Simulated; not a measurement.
# Bands by layer and vacuum level of the (110) face of CsCl-type AlCo (8-atom slab), part 3 of 3

How far below the vacuum do the levels of the (110) face of CsCl-type AlCo (8-atom slab) lie, and where along the normal do they sit?

DFT, PBEsol, plane-wave PAW, scalar-relativistic; PAW set soft_1.

So far, work function, upper face (eV): step 2 (relaxing the atoms) 4.94.

## (3) Layer-resolved bands, DOS and potential (continued)

Sums over each group's atoms; left-over states aren't shared out by site. Site centres, by row:

| group | element | shell | occupied states | centre of occupied part (eV) | centre up to the window's top (eV) |
| --- | --- | --- | --- | --- | --- |
| layer 1 | Al | 3s | 1.026 | -5.104 | -4.445 |
| layer 1 | Al | 3p | 2.123 | -3.003 | -1.718 |
| layer 1 | Co | 4s | 0.4997 | -4.832 | -4.05 |
| layer 1 | Co | 3d | 8.083 | -1.367 | -1.064 |
| layer 2 | Al | 3s | 0.8956 | -6.167 | -5.442 |
| layer 2 | Al | 3p | 2.314 | -4.209 | -3.131 |
| layer 2 | Co | 4s | 0.4782 | -5.735 | -4.912 |
| layer 2 | Co | 3d | 8.116 | -1.714 | -1.377 |
| layer 3 | Al | 3s | 0.8956 | -6.167 | -5.442 |
| layer 3 | Al | 3p | 2.314 | -4.209 | -3.131 |
| layer 3 | Co | 4s | 0.4782 | -5.735 | -4.912 |
| layer 3 | Co | 3d | 8.116 | -1.714 | -1.377 |
| other layers | Al | 3s | 1.026 | -5.104 | -4.445 |
| other layers | Al | 3p | 2.123 | -3.003 | -1.718 |
| other layers | Co | 4s | 0.4997 | -4.832 | -4.05 |
| other layers | Co | 3d | 8.083 | -1.367 | -1.064 |

Window up to 2.8 eV. Shell moments, by row:

| element | shell | occupied states an atom | centre of occupied part (eV) | rms width of occupied part (eV) | centre up to the window's top (eV) | rms width up to the window's top (eV) |
| --- | --- | --- | --- | --- | --- | --- |
| Al | 3s | 0.9607 | -5.6 | 2.191 | -4.908 | 2.971 |
| Al | 3p | 2.219 | -3.632 | 2.353 | -2.406 | 2.997 |
| Co | 4s | 0.4889 | -5.273 | 2.982 | -4.468 | 3.485 |
| Co | 4p* | 0.2201 | -2.282 | 1.932 | -0.9894 | 2.419 |
| Co | 3d | 8.099 | -1.541 | 1.161 | -1.22 | 1.39 |

The broadened DOS, unweighted empty DOS by E, zero at the Fermi level; read off at these points:

E (eV), broadened DOS, unweighted empty DOS (states/eV/cell) and a bar:
```
    -0.93       0.00 
    -0.82       0.00 
    -0.62       0.01 
    -0.53       0.04 
    -0.33       0.34 ##
    -0.23       0.73 #####
    -0.03       2.08 ###############
     0.07       2.81 ####################
     0.28       3.70 ###########################
     0.38       3.81 ############################
     0.57       3.82 ############################
     0.68       3.84 ############################
     0.88       3.97 #############################
     0.97       4.07 #############################
     1.07       4.15 ##############################
     1.18       4.14 ##############################
     1.27       4.00 #############################
     1.48       3.40 #########################
     1.57       3.06 ######################
     1.77       2.52 ##################
     1.88       2.32 #################
     2.08       2.01 ##############
     2.17       1.89 ##############
```

The spectra weight each projected shell by its atomic cross section (Dirac–Hartree–Slater) and angular factor, for linear light with the analyser at 10° from the polarisation. Broadening, on top of any smearing of the DOS itself: a Gaussian of 0.3 eV and a Lorentzian of 0.1 eV plus 0.08 times the binding energy (full widths), Fermi edge at 300 K. Each atom is damped by exp[−depth/(λ cos θ)], θ = 60° from the normal, λ from the universal curve. Curves are cut 10 eV under the photon energy, above any shell that the free atom's threshold puts out of reach, or at the lower edge of the window: 11.2 eV at 21.2 eV, 12.2 eV at 100 eV, 12.2 eV at 1486.7 eV, 12.2 eV at 5414.7 eV and 12.2 eV at 8047.8 eV. A star in tables and legends marks shells that hold the states left over by the projection (1.5 % of the filled ones), a stand-in for orbitals that the files don't project on. Dipole terms alone, which is rough above 3 keV; no background, satellites or final-state effects.

How the area divides among the shells (%):

| shell | 21.2 eV | 100 eV | 1486.7 eV | 5414.7 eV | 8047.8 eV |
| --- | --- | --- | --- | --- | --- |
| Al 3s | 8.3 | 1.3 | 10.2 | 33.5 | 38.2 |
| Al 3p | 2.3 | 2.0 | 1.8 | 1.3 | 0.9 |
| Co 4s | 1.1 | 0.3 | 5.1 | 28.8 | 39.0 |
| Co 3d | 87.3 | 96.4 | 82.4 | 35.5 | 21.1 |

Cross sections used, in Mb an electron:

| shell | 21.2 eV | 100 eV | 1486.7 eV | 5414.7 eV | 8047.8 eV |
| --- | --- | --- | --- | --- | --- |
| Al 3s | 0.15 | 0.053 | 3.5e-4 | 1.3e-5 | 4.3e-6 |
| Al 3p | 0.070 | 0.040 | 4.0e-5 | 4.4e-7 | 1.0e-7 |
| Co 4s | 0.043 | 0.026 | 3.4e-4 | 2.2e-5 | 8.6e-6 |
| Co 3d | 0.70 | 0.79 | 5.2e-4 | 3.3e-6 | 6.0e-7 |

Regions along c: top from 12.5 to 18.1 Å, middle from 9.4 to 12.5 Å.

States with weight above 0.08 nearest the zero at Y of the zone, within the window kept, -8.0 to 3.1 eV (levels that the program groups as degenerate share a row):

| E (eV) | weight, total | weight, top | weight, middle | spin |
| --- | --- | --- | --- | --- |
| -1.12 | 2.00 | 0.91 | 0.18 | down |
| -1.12 | 2.00 | 0.91 | 0.18 | up |
| -0.88 | 2.00 | 0.58 | 0.84 | down |
| -0.88 | 2.00 | 0.58 | 0.84 | up |
| -0.44 | 2.00 | 0.70 | 0.60 | down |
| -0.44 | 2.00 | 0.70 | 0.60 | up |
| -0.25 | 2.00 | 0.63 | 0.73 | down |
| -0.25 | 2.00 | 0.63 | 0.73 | up |
| -0.11 | 2.00 | 0.77 | 0.46 | down |
| -0.11 | 2.00 | 0.77 | 0.46 | up |

States with weight above 0.08 nearest the zero at S of the zone, within the window kept, -8.0 to 3.1 eV (levels that the program groups as degenerate share a row):

| E (eV) | weight, total | weight, top | weight, middle | spin |
| --- | --- | --- | --- | --- |
| -0.77 | 2.00 | 0.84 | 0.32 | down |
| -0.77 | 2.00 | 0.84 | 0.32 | up |
| -0.75 | 2.00 | 0.64 | 0.71 | down |
| -0.75 | 2.00 | 0.64 | 0.71 | up |
| -0.22 | 2.00 | 0.51 | 0.98 | down |
| -0.22 | 2.00 | 0.51 | 0.98 | up |
| 0.22 | 2.00 | 0.57 | 0.86 | down |
| 0.22 | 2.00 | 0.57 | 0.86 | up |
| 0.61 | 2.00 | 0.39 | 1.22 | down |
| 0.61 | 2.00 | 0.39 | 1.22 | up |

The largest force component on a free atom is 0.001 eV/Å, so the atoms are at rest for these settings too. The starting moments died away, so the state found is non-magnetic. At the Fermi level the DOS is 5.44 states/eV a cell, and on the broadened curves Co 3d holds 76 % of the total there.

## (4) What came out

| Item | Value |
| --- | --- |
| work function | 4.95 eV |
| Co 3d centre of the filled part above −10 eV, from the plotted curve, layer 1 | -1.37 eV |
| Co 3d centre of the filled part above −10 eV, from the plotted curve, layer 3 | -1.72 eV |

What this shows: The Fermi level of the (110) face of CsCl-type AlCo (8-atom slab) lies 4.95 eV below the vacuum. Only the strongest levels a point were stored, too few to count surface states. At 21.2 eV the valence spectrum has its highest listed peak within 10.8 eV at 0.8 eV (Co 3d). At 1486.7 eV the valence spectrum has its highest listed peak within 11.8 eV at 0.8 eV (Co 3d). The shell named is the one with most of the intensity, cross sections included, not always the one with most states there. In the main run, from 1486.7 eV towards hard X-rays the Co 4s share grows by 34 points, as its cross section falls more slowly with photon energy than those of the shells it gains on. The structure comes from a computed Materials Project entry, not from a measurement. Small or evenly spaced maxima in the DOS and spectra can be ripples of the k-mesh or the slab's few quantum-well levels. The slab's own atoms span 6.2 Å, so bulk bands appear as a few quantum-well levels, and states of the two faces can mix.

Wall times of the underlying runs (PBEsol, spin-polarised, AlCo, 8 atoms, cutoff 420 eV), all on 4 threads of Intel Xeon at 2.50GHz (Skylake/Cascade Lake), shared host:

| run | k-mesh | wall time |
| --- | --- | --- |
| relaxation of atoms | 10×8×1 | 4.2 min |
| SCF, states at listed k-points and DOS | 14×10×1 | 1.8 min |

[Logs are printed without paths, hosts, clocks, repeated set-up lines and the standing remarks that a program may print on its own settings, such as how far it seeks lower states.]

[Hosts, paths, dates, database ids (printed as entryN), source tags and the programs' standing remarks are cut or masked in the printed files.]

[Maps of the electrostatic potential energy from the program leave out the sawtooth potential of an applied field or a dipole correction, so their vacuum need not be flat; work functions include it.]
